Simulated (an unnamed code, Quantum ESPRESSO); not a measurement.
# honeycomb PbTe, layer by layer, part 2 of 9

Wanted: polarisability and band edges of honeycomb PbTe, layer by layer.

Quantum ESPRESSO 7.5; plane-wave DFT, vdW-DF-cx, GBRV ultrasoft pseudopotentials made under PBE; geometry by the unnamed code with PAW datasets.

So far: Set-up; Geometry from the unnamed code, 1 layer.

## (3) Ground state, 1 layer: no field

The zero-field run is the reference. tefield and dipfield are on already, so that all runs share k-points and boundary.

Level of this step: plane-wave DFT, vdW-DF-cx, GBRV ultrasoft pseudopotentials made under PBE (Quantum ESPRESSO 7.5). input_dft overrides the functional of the files.

n1.f0.in reads:

```
&control
  prefix = 'n1.f0'
  outdir = './out'
  pseudo_dir = './pseudo'
  calculation = 'scf'
  tprnfor = .true.
  tefield = .true.
  dipfield = .true.
/
&system
  ibrav = 0
  nat = 2
  ntyp = 2
  ecutwfc = 40
  ecutrho = 200
  input_dft = 'vdw-df-cx'
  occupations = 'smearing'
  smearing = 'fd'
  degauss = 0.004
  edir = 3
  emaxpos = 0.97
  eopreg = 0.04
  eamp = 0.0
  nbnd = 14
/
&electrons
  conv_thr = 1e-09
  mixing_beta = 0.4
  electron_maxstep = 120
  mixing_mode = 'plain'
/
ATOMIC_SPECIES
  Te  127.6000  te_pbe_v1.uspp.F.UPF
  Pb  207.2000  pb_pbe_v1.uspp.F.UPF
CELL_PARAMETERS angstrom
  4.33985851158837 0.00000000000000 0.00000000000000
  -2.16992925579418 3.75842771986565 -0.00000000000000
  0.00000000000000 -0.00000000000000 18.70000000000000
ATOMIC_POSITIONS crystal
  Te  0.666666666667 0.333333333333 0.455019669640
  Pb  0.333333333333 0.666666666667 0.544980330360
K_POINTS automatic
  6 6 1 0 0 0
```

The run is started by

```
$ OMP_NUM_THREADS=1 mpirun -n 4 pw.x -nk 2 -in n1.f0.in > n1.f0.out
```

Output:

```text
Program PWSCF v.7.5 starts
[citation notice left out]

     Parallel version (MPI & OpenMP), running on       4 processor cores
     Number of MPI processes:                 4
     Threads/MPI process:                     1

     MPI processes distributed on     1 nodes
[...]
Current dimensions of program PWSCF are:
     Max number of different atomic species (ntypx) = 10
     Max number of k-points (npk) =  40000
     Max angular momentum in pseudopotentials (lmaxx) =  4
     Presently no symmetry can be used with electric field

     IMPORTANT: XC functional enforced from input :
     Exchange-correlation= VDW-DF-CX
                           (   1   4  27   0   1   0   0)
     Any further DFT definition will be discarded
     Please, verify this is what you really want

     K-points division:     npool     =       2
     R & G space division:  proc/nbgrp/npool/nimage =       2
     Subspace diagonalization in iterative solution of the eigenvalue problem:
     a serial algorithm will be used

     Parallelization info
     --------------------
     sticks:   dense  smooth     PW     G-vecs:    dense   smooth      PW
     Min         462     372    120                49178    35252    6171
     Max         463     373    121                49189    35271    6172
     Sum         925     745    241                98367    70523   12343

     Using Slab Decomposition

     bravais-lattice index     =            0
     lattice parameter (alat)  =       8.2011  a.u.
     unit-cell volume          =    2058.3536 (a.u.)^3
     number of atoms/cell      =            2
     number of atomic types    =            2
     number of electrons       =        20.00
     number of Kohn-Sham states=           14
     kinetic-energy cutoff     =      40.0000  Ry
     charge density cutoff     =     200.0000  Ry
     scf convergence threshold =      1.0E-09
     mixing beta               =       0.4000
     number of iterations used =            8  plain     mixing
     Exchange-correlation= VDW-DF-CX
                           (   1   4  27   0   1   0   0)

     celldm(1)=   8.201144  celldm(2)=   0.000000  celldm(3)=   0.000000
     celldm(4)=   0.000000  celldm(5)=   0.000000  celldm(6)=   0.000000

     crystal axes: (cart. coord. in units of alat)
               a(1) = (   1.000000   0.000000   0.000000 )
               a(2) = (  -0.500000   0.866025  -0.000000 )
               a(3) = (   0.000000  -0.000000   4.308896 )

     reciprocal axes: (cart. coord. in units 2 pi/alat)
               b(1) = (  1.000000  0.577350  0.000000 )
               b(2) = ( -0.000000  1.154701  0.000000 )
               b(3) = ( -0.000000  0.000000  0.232078 )

     PseudoPot. # 1 for Te read from file:
     ./pseudo/te_pbe_v1.uspp.F.UPF
     Pseudo is Ultrasoft + core correction, Zval =  6.0
     Generated by new atomic code, or converted to UPF format
     Using radial grid of  891 points,  5 beta functions with:
                l(1) =   0
                l(2) =   0
                l(3) =   1
                l(4) =   1
                l(5) =   2
     Q(r) pseudized with  6 coefficients,  rinner =    1.800   1.800   1.800
                                                       1.800   1.800

     PseudoPot. # 2 for Pb read from file:
     ./pseudo/pb_pbe_v1.uspp.F.UPF
     Pseudo is Ultrasoft + core correction, Zval = 14.0
     Generated by new atomic code, or converted to UPF format
     Using radial grid of  899 points,  6 beta functions with:
                l(1) =   0
                l(2) =   0
                l(3) =   1
                l(4) =   1
                l(5) =   2
                l(6) =   2
     Q(r) pseudized with  6 coefficients,  rinner =    1.000   1.000   1.000
                                                       1.000   1.000

     atomic species   valence    mass     pseudopotential
     Te                6.00   127.60000     Te( 1.00)
     Pb               14.00   207.20000     Pb( 1.00)

     No symmetry found

   Cartesian axes

     site n.     atom                  positions (alat units)
         1        Te     tau(   1) = (   0.5000000   0.2886751   1.9606325  )
         2        Pb     tau(   2) = (  -0.0000000   0.5773503   2.3482637  )

     number of k points=    20  Fermi-Dirac smearing, width (Ry)=  0.0040
                       cart. coord. in units 2pi/alat
        k(    1) = (   0.0000000   0.0000000   0.0000000), wk =   0.0555556
        k(    2) = (   0.0000000   0.1924501   0.0000000), wk =   0.1111111
        k(    3) = (   0.0000000   0.3849002   0.0000000), wk =   0.1111111
        k(    4) = (   0.0000000  -0.5773503   0.0000000), wk =   0.0555556
        k(    5) = (   0.1666667   0.0962250   0.0000000), wk =   0.1111111
        k(    6) = (   0.1666667   0.2886751   0.0000000), wk =   0.1111111
        k(    7) = (   0.1666667   0.4811252   0.0000000), wk =   0.1111111
        k(    8) = (   0.1666667  -0.4811252   0.0000000), wk =   0.1111111
        k(    9) = (   0.1666667  -0.2886751   0.0000000), wk =   0.1111111
        k(   10) = (   0.1666667  -0.0962250   0.0000000), wk =   0.1111111
[...]
k(   20) = (  -0.5000000  -0.8660254   0.0000000), wk =   0.0555556

     Dense  grid:    98367 G-vectors     FFT dimensions: (  40,  40, 160)

     Smooth grid:    70523 G-vectors     FFT dimensions: (  36,  36, 144)

     Check: negative core charge=   -0.000003

     Initial potential from superposition of free atoms

     starting charge      19.9974, renormalised to      20.0000

     negative rho (up, down):  1.770E-02 0.000E+00

     %%%%%%%%%%%%%%%%%%%%%%%%%%%%%%%%%%%%%%%%%%%%%%%%%%%%%%%%%%%%%%%%%%%%%%%%
     %                                                                      %
     % You are using vdW-DF, which was implemented by the Thonhauser group. %
     % Please cite the following two papers that made this development      %
     % possible and the two reviews that describe the various versions:     %
     %                                                                      %
     %   T. Thonhauser et al., PRL 115, 136402 (2015).                      %
     %   T. Thonhauser et al., PRB 76, 125112 (2007).                       %
     %   K. Berland et al., Rep. Prog. Phys. 78, 066501 (2015).             %
     %   D.C. Langreth et al., J. Phys.: Condens. Matter 21, 084203 (2009). %
     %                                                                      %
[...]

     total energy              =    -190.17099995 Ry
     estimated scf accuracy    <       0.10707426 Ry

     iteration #  2     ecut=    40.00 Ry     beta= 0.40
[...]
negative rho (up, down):  1.782E-02 0.000E+00

[...]
Dipole                0.1566 Ry au,          0.3980 Debye
[...]
total energy              =    -190.15766322 Ry
     estimated scf accuracy    <       0.48577879 Ry

     iteration #  3     ecut=    40.00 Ry     beta= 0.40
[...]
negative rho (up, down):  1.813E-02 0.000E+00

[...]
Dipole                0.2266 Ry au,          0.5761 Debye
[...]
total energy              =    -190.21176491 Ry
     estimated scf accuracy    <       0.00709896 Ry

     iteration #  4     ecut=    40.00 Ry     beta= 0.40
[...]
negative rho (up, down):  1.824E-02 0.000E+00

[...]
Dipole                0.2291 Ry au,          0.5823 Debye
[...]
total energy              =    -190.21273065 Ry
     estimated scf accuracy    <       0.00038191 Ry

     iteration #  5     ecut=    40.00 Ry     beta= 0.40
[...]
negative rho (up, down):  1.845E-02 0.000E+00

[...]
Dipole                0.2336 Ry au,          0.5937 Debye
[...]
total energy              =    -190.21314508 Ry
     estimated scf accuracy    <       0.00014284 Ry

     iteration #  6     ecut=    40.00 Ry     beta= 0.40
[...]
negative rho (up, down):  1.886E-02 0.000E+00

[...]
Dipole                0.2356 Ry au,          0.5987 Debye
[...]
total energy              =    -190.21314114 Ry
     estimated scf accuracy    <       0.00004183 Ry

     iteration #  7     ecut=    40.00 Ry     beta= 0.40
[...]
negative rho (up, down):  1.892E-02 0.000E+00

[...]
Dipole                0.2343 Ry au,          0.5955 Debye
[...]
total energy              =    -190.21314872 Ry
     estimated scf accuracy    <       0.00000447 Ry

     iteration #  8     ecut=    40.00 Ry     beta= 0.40
[...]
negative rho (up, down):  1.896E-02 0.000E+00

[...]
Dipole                0.2340 Ry au,          0.5947 Debye
[...]
total energy              =    -190.21315298 Ry
     estimated scf accuracy    <       0.00000035 Ry

     iteration #  9     ecut=    40.00 Ry     beta= 0.40
[...]
negative rho (up, down):  1.898E-02 0.000E+00

[...]
Dipole                0.2345 Ry au,          0.5960 Debye
[...]
total energy              =    -190.21315286 Ry
     estimated scf accuracy    <       0.00000043 Ry

     iteration # 10     ecut=    40.00 Ry     beta= 0.40
[...]
negative rho (up, down):  1.899E-02 0.000E+00

[...]
Dipole                0.2344 Ry au,          0.5959 Debye
[...]
total energy              =    -190.21315287 Ry
     estimated scf accuracy    <       0.00000003 Ry

     iteration # 11     ecut=    40.00 Ry     beta= 0.40
[...]
negative rho (up, down):  1.899E-02 0.000E+00

[...]
Dipole                0.2344 Ry au,          0.5957 Debye
[...]
total energy              =    -190.21315292 Ry
     estimated scf accuracy    <       0.00000001 Ry

     iteration # 12     ecut=    40.00 Ry     beta= 0.40
[...]
negative rho (up, down):  1.900E-02 0.000E+00

[...]
Dipole                0.2344 Ry au,          0.5957 Debye
[...]
total energy              =    -190.21315286 Ry
     estimated scf accuracy    <          4.7E-09 Ry

     iteration # 13     ecut=    40.00 Ry     beta= 0.40
[...]
negative rho (up, down):  1.900E-02 0.000E+00

[...]
Dipole                0.2344 Ry au,          0.5959 Debye
[...]
End of self-consistent calculation

          k = 0.0000 0.0000 0.0000 (  8849 PWs)   bands (ev):

   -18.6639 -18.6639 -18.6162 -18.6162 -18.6132 -13.4537  -8.9919  -2.7106
    -2.4656  -2.4656  -0.8913   1.1096   1.1637   1.1637

          k = 0.0000 0.1925 0.0000 (  8788 PWs)   bands (ev):

   -18.6716 -18.6562 -18.6219 -18.6161 -18.6071 -13.2297  -9.0731  -3.6964
    -2.7973  -2.6260  -0.4065   0.8798   1.4165   1.4909

          k = 0.0000 0.3849 0.0000 (  8774 PWs)   bands (ev):

   -18.6890 -18.6436 -18.6309 -18.6128 -18.5948 -12.6544  -9.4729  -4.6277
    -3.3123  -3.0028  -0.5882   1.0108   1.5800   2.2178

          k = 0.0000-0.5774 0.0000 (  8826 PWs)   bands (ev):

   -18.6982 -18.6397 -18.6348 -18.6087 -18.5886 -12.2326  -9.8795  -4.7405
    -3.5255  -3.4455  -0.3232   0.6196   1.5597   3.0105

          k = 0.1667 0.0962 0.0000 (  8788 PWs)   bands (ev):

   -18.6716 -18.6562 -18.6219 -18.6161 -18.6071 -13.2297  -9.0731  -3.6964
    -2.7973  -2.6260  -0.4065   0.8798   1.4165   1.4909

          k = 0.1667 0.2887 0.0000 (  8794 PWs)   bands (ev):

   -18.6816 -18.6489 -18.6268 -18.6165 -18.5977 -12.8236  -9.3210  -4.2964
    -3.7048  -2.7144  -0.1196   0.9649   1.3275   2.0389

[...]
the Fermi energy is    -1.6553 ev

!    total energy              =    -190.21315283 Ry
     estimated scf accuracy    <          2.3E-10 Ry
     smearing contrib. (-TS)   =      -0.00000001 Ry
     internal energy E=F+TS    =    -190.21315283 Ry

     The total energy is F=E-TS. E is the sum of the following terms:
     one-electron contribution =    -395.08455890 Ry
     hartree contribution      =     202.88567979 Ry
     xc contribution           =     -77.24449229 Ry
     ewald contribution        =      79.22988305 Ry
     electric field correction =       0.00033553 Ry

     convergence has been achieved in  13 iterations

     negative rho (up, down):  1.900E-02 0.000E+00

     Forces acting on atoms (cartesian axes, Ry/au):

     atom    1 type  1   force =    -0.00000009   -0.00000001    0.00561671
     atom    2 type  2   force =     0.00000009    0.00000001   -0.00561671

     Total force =     0.007943     Total SCF correction =     0.000090

[...]
=------------------------------------------------------------------------------=
   JOB DONE.
=------------------------------------------------------------------------------=
[...]
[key lines of the parts left out:]
Dipole field          0.0014 Ry au,
```

This step gave:

```
free energy                          : -2587.9818 eV
Fermi energy                         : -1.655 eV
dipole along the normal              : 0.1241 e·Å
valence top, on the run's zero       : -2.466 eV
conduction bottom, on the run's zero : -0.8913 eV
gap by band count                    : 1.574 eV
```

The run needed 13 iterations to bring the estimated error under 1e-09 Ry; the largest force on any atom, held or free, is 0.14 eV/Å.

## (4) Potential by pp.x, 1 layer

The vacuum level is read from the electrostatic potential (plot_num = 11), averaged over planes.

n1.f0.pot.in reads:

```
&inputpp
  prefix = 'n1.f0'
  outdir = './out'
  filplot = 'n1.f0.pot.dat'
  plot_num = 11
/
```

The run is started by

```
$ OMP_NUM_THREADS=1 mpirun -n 4 pp.x -in n1.f0.pot.in > n1.f0.pot.out
```

Output:

```text
[banner, memory and clock lines left out]
Program POST-PROC v.7.5 starts

          URL

     ./out/n1.f0.save/

     IMPORTANT: XC functional enforced from input :
     Exchange-correlation= VDW-DF-CX
                           (   1   4  27   0   1   0   0)
     Any further DFT definition will be discarded
     Please, verify this is what you really want

     Check: negative core charge=   -0.000003

     negative rho (up, down):  1.900E-02 0.000E+00

     %%%%%%%%%%%%%%%%%%%%%%%%%%%%%%%%%%%%%%%%%%%%%%%%%%%%%%%%%%%%%%%%%%%%%%%%
     %                                                                      %
     % You are using vdW-DF, which was implemented by the Thonhauser group. %
     % possible and the two reviews that describe the various versions:     %
     %                                                                      %
     %                                                                      %
     % If you are calculating stress with vdW-DF, please also cite:         %
     %                                                                      %
     %                                                                      %
     %%%%%%%%%%%%%%%%%%%%%%%%%%%%%%%%%%%%%%%%%%%%%%%%%%%%%%%%%%%%%%%%%%%%%%%%

     %%%%%%%%%%%%%%%%%%%%%%%%%%%%%%%%%%%%%%%%%%%%%%%%%%%%%%%%%%%%%%%%%%%%%%%%
     %                                                                      %
     %  vdW-DF NEWS:                                                        %
     %                                                                      %
     %  * vdW-DF3 is now available. DOI: 10.1021/acs.jctc.0c00471           %
     %    use with input_dft = 'vdW-DF3-opt1' or 'vdW-DF3-opt2'             %
     %                                                                      %
     %  * Unscreened and range-separated hybrid vdW-DF-cx functionals       %
     %    DOI: 10.1063/1.4986522 and 10.1088/1361-648X/ac2ad2               %
     %    use with input_dft = 'vdW-DF-cx0'    and 'vdW-DF-ahcx'            %
     %  * Unscreened and range-separated hybrid vdW-DF2-b86r functionals    %
     %    DOI: 10.1063/1.4986522 and DOI: 10.1103/PhysRevX.12.041003        %
     %    use with input_dft = 'vdW-DF2-br0' and 'vdW-DF2-ahbr'             %
     %                                                                      %
     %%%%%%%%%%%%%%%%%%%%%%%%%%%%%%%%%%%%%%%%%%%%%%%%%%%%%%%%%%%%%%%%%%%%%%%%

     Adding external electric field

     Computed dipole along edir(3) :
        Dipole                0.2344 Ry au,          0.5959 Debye
        Dipole field          0.0014 Ry au,

        Potential amp.       -0.0971 Ry
        Total length         33.9244 bohr

     Calling punch_plot, plot_num =  11

     Adding external electric field

     Computed dipole along edir(3) :
        Dipole                0.2344 Ry au,          0.5959 Debye
        Dipole field          0.0014 Ry au,

        Potential amp.       -0.0971 Ry
        Total length         33.9244 bohr

     Writing data to file  n1.f0.pot.dat
     Message from routine chdens:
     namelist plot not found or invalid, exiting

Note: The following floating-point exceptions are signalling: IEEE_UNDERFLOW_FLAG
Note: The following floating-point exceptions are signalling: IEEE_UNDERFLOW_FLAG
Note: The following floating-point exceptions are signalling: IEEE_UNDERFLOW_FLAG
Note: The following floating-point exceptions are signalling: IEEE_UNDERFLOW_FLAG
```

This step gave:

```
slope of the potential above                                          : 3.51e-4 eV/Å
upper vacuum line continued to the top atoms, over the valence top    : 4.425 eV
slope of the potential below                                          : -8.11e-5 eV/Å
lower vacuum line continued to the bottom atoms, over the valence top : 5.803 eV
vacuum level at the upper face over the valence top of the mesh       : 4.427 eV
vacuum level at the lower face over the valence top of the mesh       : 5.803 eV
```

Electrostatic potential energy of an electron, with the sawtooth; zero at the highest filled level of the SCF mesh. Potential energy, planar mean against z:

| z (Å) | potential energy, planar mean (eV) |
| --- | --- |
| 0 | 5.46 |
| 1 | 5.80 |
| 2 | 5.80 |
| 3 | 5.80 |
| 4 | 5.80 |
| 5 | 5.80 |
| 6 | 5.75 |
| 7 | 5.10 |
| 8 | 9.11 |
| 9 | 7.75 |
| 10 | -8.14 |
| 11 | -0.428 |
| 12 | 4.03 |
| 13 | 4.38 |
| 14 | 4.42 |
| 15 | 4.43 |
| 16 | 4.43 |
| 17 | 4.43 |
| 18 | 4.43 |

[end of part 2 of 9]

[Logs are printed without paths, hosts, clocks, repeated set-up lines and the standing remarks that a program may print on its own settings, such as how far it seeks lower states.]

[Hosts, paths, dates, database ids (printed as entryN), source tags and the programs' standing remarks are cut or masked in the printed files.]

[Maps of the electrostatic potential energy from the unnamed code leave out the sawtooth potential of an applied field or a dipole correction, so their vacuum need not be flat; planar profiles and work functions include it.]
